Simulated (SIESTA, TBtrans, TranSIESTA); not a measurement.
# point contact of two Cu(111) tips, apexes (Cu and Cu) 2.57 Å apart as built, 3 x 3 cell (relaxed at zero bias, lead layers held): electron transport, part 4 of 4

The experiment to be met: in break junctions of the monovalent metals, Cu among them, the last plateau before tunnelling lies close to 1 G0 and is taken as a one-atom contact (Quantum properties of atomic-sized conductors (review, 2002), arXiv cond-mat/0208239). Which level of theory is enough for the transmission of point contact of two Cu(111) tips, apexes (Cu and Cu) 2.57 Å apart as built, 3 x 3 cell (relaxed at zero bias, lead layers held)? The current runs along the third cell vector; the first and last atoms are layers of the leads.

SIESTA 5.4.2, TBtrans 5.4.2 and TranSIESTA 5.4.2; PBE, numerical atomic orbitals (SZP), PseudoDojo norm-conserving files converted to PSML; other levels are named step by step (the session's first sound run).

So far, transmission at the Fermi level: step 5 (T(E) at 0 V, case PBE, SZP, periodic) 0.891; step 7 (case basis SZ) 0.734; step 9 (case basis DZP) 0.816; step 11 (LDA PseudoDojo norm-conserving, case functional LDA) 0.792; step 12 (case transverse k mesh 1×1) 0.242.

In doubt: a PseudoDojo file used here is known to give poor structures and forces (steps 13, 14), which bears on pressures, cells, forces and phonons.

## Step 13: The junction at zero bias

This step: PBE, numerical atomic orbitals (SZP), PseudoDojo norm-conserving files converted to PSML; open system by non-equilibrium Green functions (TranSIESTA 5.4.2).

Changed here: open boundaries. A periodic run needs no contour and no self-energies in its cycle; at zero bias it agrees with the open one where the leads screen well.

Input file DEV.fdf:

```
SystemLabel DEV
NumberOfAtoms 71
NumberOfSpecies 1
%block ChemicalSpeciesLabel
  1 29 Cu
%endblock ChemicalSpeciesLabel
LatticeConstant 1.0 Ang
%block LatticeVectors
  7.721606 0.000000 0.000000
  3.860803 6.687107 0.000000
  0.000000 0.000000 23.375394
%endblock LatticeVectors
AtomicCoordinatesFormat Ang
%block AtomicCoordinatesAndAtomicSpecies
  0.000000 0.000000 1.050777 1
  1.286934 2.229036 1.050777 1
  2.573869 4.458071 1.050777 1
  2.573869 0.000000 1.050777 1
  3.860803 2.229036 1.050777 1
  5.147737 4.458071 1.050777 1
  5.147737 0.000000 1.050777 1
  6.434672 2.229036 1.050777 1
  7.721606 4.458071 1.050777 1
  1.286934 0.743012 3.152332 1
  2.573869 2.972048 3.152332 1
  3.860803 5.201083 3.152332 1
  3.860803 0.743012 3.152332 1
  5.147737 2.972048 3.152332 1
  6.434672 5.201083 3.152332 1
  6.434672 0.743012 3.152332 1
  7.721606 2.972048 3.152332 1
  9.008540 5.201083 3.152332 1
  2.573869 1.486024 5.253887 1
  3.860803 3.715059 5.253887 1
  5.147737 5.944095 5.253887 1
  5.147737 1.486024 5.253887 1
  6.434672 3.715059 5.253887 1
  7.721606 5.944095 5.253887 1
  7.721606 1.486024 5.253887 1
  9.008540 3.715059 5.253887 1
  10.295475 5.944095 5.253887 1
  5.147455 4.395505 7.171002 1
  3.914505 2.260041 7.170773 1
  6.380346 2.260084 7.171004 1
  5.146955 2.971602 9.132464 1
  5.147168 2.971715 12.132852 1
  5.147517 4.392212 14.098501 1
  3.917841 2.261963 14.099086 1
  6.377526 2.261702 14.098500 1
  2.573869 1.486024 16.019952 1
  3.860803 3.715059 16.019952 1
  5.147737 5.944095 16.019952 1
  5.147737 1.486024 16.019952 1
  6.434672 3.715059 16.019952 1
  7.721606 5.944095 16.019952 1
  7.721606 1.486024 16.019952 1
  9.008540 3.715059 16.019952 1
  10.295475 5.944095 16.019952 1
  0.000000 0.000000 18.121507 1
  1.286934 2.229036 18.121507 1
  2.573869 4.458071 18.121507 1
  2.573869 0.000000 18.121507 1
  3.860803 2.229036 18.121507 1
  5.147737 4.458071 18.121507 1
  5.147737 0.000000 18.121507 1
  6.434672 2.229036 18.121507 1
  7.721606 4.458071 18.121507 1
  1.286934 0.743012 20.223062 1
  2.573869 2.972048 20.223062 1
  3.860803 5.201083 20.223062 1
  3.860803 0.743012 20.223062 1
  5.147737 2.972048 20.223062 1
  6.434672 5.201083 20.223062 1
  6.434672 0.743012 20.223062 1
  7.721606 2.972048 20.223062 1
  9.008540 5.201083 20.223062 1
  2.573869 1.486024 22.324617 1
  3.860803 3.715059 22.324617 1
  5.147737 5.944095 22.324617 1
  5.147737 1.486024 22.324617 1
  6.434672 3.715059 22.324617 1
  7.721606 5.944095 22.324617 1
  7.721606 1.486024 22.324617 1
  9.008540 3.715059 22.324617 1
  10.295475 5.944095 22.324617 1
%endblock AtomicCoordinatesAndAtomicSpecies
XC.Functional GGA
XC.Authors PBE
PAO.BasisSize SZP
PAO.EnergyShift 0.01 Ry
PAO.SplitNorm 0.15
Mesh.Cutoff 300 Ry
ElectronicTemperature 300 K
Spin non-polarized
MaxSCFIterations 200
SCF.MustConverge true
SCF.DM.Tolerance 0.002
SCF.H.Tolerance 0.03 eV
TS.SCF.DM.Tolerance 0.0001
TS.SCF.H.Tolerance 2.205e-04 Ry
SCF.Mixer.Method Pulay
SCF.Mixer.Weight 0.05
SCF.Mixer.History 10
WriteMullikenPop 1
%block kgrid.MonkhorstPack
  4 0 0 0.0
  0 4 0 0.0
  0 0 2 0.0
%endblock kgrid.MonkhorstPack
%block TS.Elecs
  Left
  Right
%endblock TS.Elecs
%block TS.Elec.Left
  HS ELEC.TSHS
  chemical-potential Left
  semi-inf-direction -A3
  electrode-position 1
  bulk false
  Eta 0.0001 eV
  Out-of-core true
  tbt.Out-of-core false
%endblock TS.Elec.Left
%block TS.Elec.Right
  HS ELEC.TSHS
  chemical-potential Right
  semi-inf-direction +A3
  electrode-position end -1
  bulk false
  Eta 0.0001 eV
  Out-of-core true
  tbt.Out-of-core false
%endblock TS.Elec.Right
%block TS.ChemPots
  Left
  Right
%endblock TS.ChemPots
%block TS.ChemPot.Left
  mu V/2
  contour.eq
    begin
      C-Left
      T-Left
    end
%endblock TS.ChemPot.Left
%block TS.Contour.C-Left
  part circle
  from -130.0 eV + V/2 to -10 kT + V/2
  points 40
  method g-legendre
%endblock TS.Contour.C-Left
%block TS.Contour.T-Left
  part tail
  from prev to inf
  points 10
  method g-fermi
%endblock TS.Contour.T-Left
%block TS.ChemPot.Right
  mu -V/2
  contour.eq
    begin
      C-Right
      T-Right
    end
%endblock TS.ChemPot.Right
%block TS.Contour.C-Right
  part circle
  from -130.0 eV - V/2 to -10 kT - V/2
  points 40
  method g-legendre
%endblock TS.Contour.C-Right
%block TS.Contour.T-Right
  part tail
  from prev to inf
  points 10
  method g-fermi
%endblock TS.Contour.T-Right
TS.Elecs.Neglect.Principal true
TS.Contours.Eq.Pole 2.5 eV
%block TS.Contours.nEq
  neq
%endblock TS.Contours.nEq
%block TS.Contour.nEq.neq
  part line
  from -|V|/2 - 5 kT to |V|/2 + 5 kT
  delta 0.02 eV
  method mid-rule
%endblock TS.Contour.nEq.neq
SaveElectrostaticPotential true
DM.UseSaveDM true
SolutionMethod transiesta
TS.Voltage 0 eV
TS.SCF.dQ.Converge false
TS.Contours.nEq.Eta 0.005 eV
```

Run with:

```
> OMP_NUM_THREADS=1 mpirun -n 8 siesta DEV.fdf > open.scf0.out
```

Output:

```text
[...]
initatomlists: Number of atoms, orbitals, and projectors:     71   923  1278
siesta: k-grid: Number of k-points = 23
ts: Voltage                                         =    0.0000 Volts
Attempting to read DM, EDM from TSDE file... Failed...
Attempting to read DM from file... Failed...
InitMesh: MESH = 72 x 72 x 250 = 1296000
[...]
iscf     Eharris(eV)        E_KS(eV)     FreeEng(eV)     dDmax    Ef(eV) dHmax(eV)
[...]
ts-scf:    8  -366233.189636  -366233.775433  -366233.775433  0.004710 -2.781457  0.137665
ts-q:   319.665   511.753     1.633   511.097     3.121  0.152E+01
ts-scf:    9  -366234.181453  -366233.966170  -366233.966170  0.001747 -2.781457  0.150157
ts-q:   319.676   511.757     1.633   511.078     3.120  0.152E+01
ts-scf:   10  -366234.062761  -366234.017737  -366234.017737  0.001139 -2.781457  0.063002
ts-q:   319.606   511.709     1.631   511.034     3.121  0.135E+01
ts-scf:   11  -366232.770987  -366233.482586  -366233.482586  0.003062 -2.781457  0.060635
[...]
Total charge                  [Q]  :   1349.92083
Excess charge                [dQ]  :  9.20828E-01
siesta:         Total = -366201.907704
siesta:         Fermi =      -2.781457
dhscf: Vacuum level (max, mean) =    0.881046    0.486367 eV
Job completed
```

The job ended after 24 min (8 MPI ranks of Arm Neoverse N1, shared host; peak memory 2.1 GiB).

The run finished with changed settings (negf = true); it serves as a test.

The cycle met its tolerances with 0.92 electrons too many, so this case is not a sound solution and its transmission is not used. The charge balance is the check that shows it.

## Step 14: T(E) at 0 V

This step: PBE, numerical atomic orbitals (SZP), PseudoDojo norm-conserving files converted to PSML; open system by non-equilibrium Green functions (TBtrans 5.4.2).

Input file TBT.fdf:

```
TS.Voltage 0 eV
%block TBT.k
  4 0 0 0.0
  0 4 0 0.0
  0 0 1 0.0
%endblock TBT.k
%block TBT.Contour.line
  from -1.02 eV to 1.02 eV
  delta 0.04 eV
  method mid-rule
%endblock TBT.Contour.line
TBT.T.Bulk true
TBT.DOS.Gf true
TBT.T.Eig 5
TBT.Elecs.Eta 0.0001 eV
%include DEV.fdf
```

Run with:

```
> OMP_NUM_THREADS=1 mpirun -n 8 tbtrans TBT.fdf > open.tbt0.out
```

Output:

```text
[set-up: chosen lines alone; mixer, timer, moment and ruler lines and repeats of a warning are left out throughout]
                           *  WELCOME TO TBtrans  *
reinit: Reading from file TBT.fdf
reinit: System Label: DEV
tbt: Number of transport k-points = 10
tbt: Electronic temperature (reference)             =  300.0000 K
tbt: No applied bias
tbt:           >> Electrodes <<
tbt: >> Left
tbt:   Chemical shift                               =    0.000000 eV
tbt:   Electronic temperature                       =  300.000000 K
tbt:   Electrode self-energy imaginary Eta          =  0.1000E-03 eV
tbt: >> Right
tbt:   Chemical shift                               =    0.000000 eV
tbt:   Electronic temperature                       =  300.000000 K
tbt:   Electrode self-energy imaginary Eta          =  0.1000E-03 eV
ts:              >> TBtrans contour <<
 Left principal cell is perfect!
 Right principal cell is perfect!
Region (17): [A]-device
  [ 28 -- 44 ]
  [ 1 -- 27 ]
  [ 28 -- 32 ]
  [ 45 -- 71 ]
  [ 32 -- 44 ]
Region (2): [TRI] device region
tbt: [memory] sum of electrode and sparse: 30.931 MB
tbt: Estimated file size of DEV.TBT.nc: 1.822 MB
[...]
Currents (ensure entire Fermi function window):
Left -> Right, V [V] / I [A]:  0.00000     V /  0.00000     A
Left -> Right, V [V] / P [W]:  0.00000     V /  0.00000     W
```

It took 8.5 min on 8 MPI ranks; peak memory 0.82 GiB.

The run finished with changed settings (negf = true); it serves as a test.

The cycle met its tolerances with 0.92 electrons too many, so this case is not a sound solution and its transmission is not used. The charge balance is the check that shows it.

The two runs compared:

| quantity | this run | sound run | difference |
| --- | --- | --- | --- |
| transmission at the Fermi level | 0.88029 | 0.89090 | -0.0106 |
| conductance (G₀) | 0.85490 | 0.85597 | -0.00106 |

## Step 15: The ladder of levels

This step: transmission of one junction over levels of basis, functional and code, with cost (SIESTA post-processed).

The levels are set side by side. They share one geometry, unless a row names other leads, so they differ by the settings that each row names.

Times from shared hosts; unsound rungs are left out. Ladder, by row:

| level | program | T at E_F, sum over listed spins | conductance (G0) | r.m.s. of T(E) from the first row | core-minutes, all zero-bias steps |
| --- | --- | --- | --- | --- | --- |
| PBE, SZP, periodic | TBtrans | 0.8909 | 0.856 | 0 | 189.9 |
| basis SZ | TBtrans | 0.7343 | 0.7343 | 0.09344 | 72.03 |
| basis DZP | TBtrans | 0.8159 | 0.8111 | 0.03721 | 485.3 |
| functional LDA | TBtrans | 0.7922 | 0.8368 | 0.02046 | 196.8 |
| transverse k mesh 1×1 | TBtrans | 0.2421 | 0.2437 | 0.4017 | 141.7 |

1e-10 stands for smaller values and for energies where a level's lead has no channel. Transmission against energy, zero at the Fermi level:

| energy (eV) | PBE, SZP, periodic | basis SZ | basis DZP | functional LDA | transverse k mesh 1×1 |
| --- | --- | --- | --- | --- | --- |
| -1.000 | 0.553 | 0.727 | 0.609 | 0.530 | 0.597 |
| -0.840 | 0.595 | 0.730 | 0.661 | 0.577 | 0.667 |
| -0.720 | 0.644 | 0.732 | 0.638 | 0.637 | 0.811 |
| -0.560 | 0.662 | 0.733 | 0.724 | 0.644 | 0.0991 |
| -0.440 | 0.773 | 0.734 | 0.791 | 0.749 | 0.954 |
| -0.280 | 0.817 | 0.736 | 0.839 | 0.803 | 0.365 |
| -0.160 | 0.871 | 0.736 | 0.869 | 0.861 | 0.267 |
| -0.080 | 0.883 | 0.735 | 0.783 | 0.882 | 0.248 |
| 0.000 | 0.891 | 0.734 | 0.816 | 0.792 | 0.242 |
| 0.160 | 0.721 | 0.733 | 0.715 | 0.714 | 0.254 |
| 0.280 | 0.718 | 0.732 | 0.721 | 0.707 | 0.277 |
| 0.440 | 0.743 | 0.731 | 0.747 | 0.733 | 0.325 |
| 0.560 | 0.770 | 0.731 | 0.773 | 0.761 | 0.377 |
| 0.720 | 0.812 | 0.731 | 0.813 | 0.804 | 0.472 |
| 0.840 | 0.846 | 0.732 | 0.839 | 0.839 | 0.566 |
| 0.880 | 0.855 | 0.733 | 0.812 | 0.850 | 0.602 |
| 1.000 | 0.837 | 0.735 | 0.824 | 0.832 | 0.723 |

## Step 16: What came out

```yaml
conductance_pbe_szp_periodic: 0.856 G₀
conductance_basis_sz: 0.734 G₀
conductance_basis_dzp: 0.811 G₀
conductance_functional_lda: 0.837 G₀
conductance_transverse_k_mesh_1x1: 0.244 G₀
largest_force_component_left_on_a_free_atom_in_the_relaxation_shown_at_its_settings: 0.0273 eV/Å
```

What this shows: With T(E) at one k-point, a test of sampling and no level, the conductance is 0.244 G0. The conductance is 0.811 G0 by basis DZP and spans 0.734 (basis SZ) to 0.856 G0 (PBE, SZP, periodic) over the 4 levels of the ladder counted here; side tests aren't counted. So the choice matters moderately. Against the experiment, the case PBE, SZP, periodic gives 0.856 G0, which is lower; 0 of the 5 cases fall between 0.9 and 1.05 G0. A histogram averages over many geometries, of which this is one. Among rungs that give a conductance the cost spans 72 to 485 core-minutes on shared hosts, where costs within about 30 % count as alike and the number of cycles enters too; among the ladder's rungs the cheapest within 10 % of the conductance by PBE, SZP, periodic is PBE, SZP, periodic or functional LDA, a match at the Fermi level that need not hold over the whole curve. The lower face lies in the electrode layer itself, so the junction's own Hamiltonian is kept there and the leads enter by their self-energies alone. In the case basis DZP T(E) doesn't run one way near the Fermi level; it lies from 0.73 to 0.90 within 0.08 eV. T(E) is not on one transverse mesh throughout (4×4 and 1×1), so differences between cases hold the meshes' errors too. After the relaxation the apexes stand 3.00 Å apart. Of the session's 20 records, 6 are not shown: repeated electrode runs and relaxations, cycles of the same form as earlier ones, some side tests of settings, or summaries that rest on unsound runs.

[Logs are printed without paths, hosts, clocks, repeated set-up lines and the standing remarks that a program may print on its own settings, such as how far it seeks lower states.]

[Hosts, paths, dates, database ids (printed as entryN), source tags and the programs' standing remarks are cut or masked in the printed files.]

[The hand estimate by Mott's formula is printed only where it lies within 25 % of the full integral.]
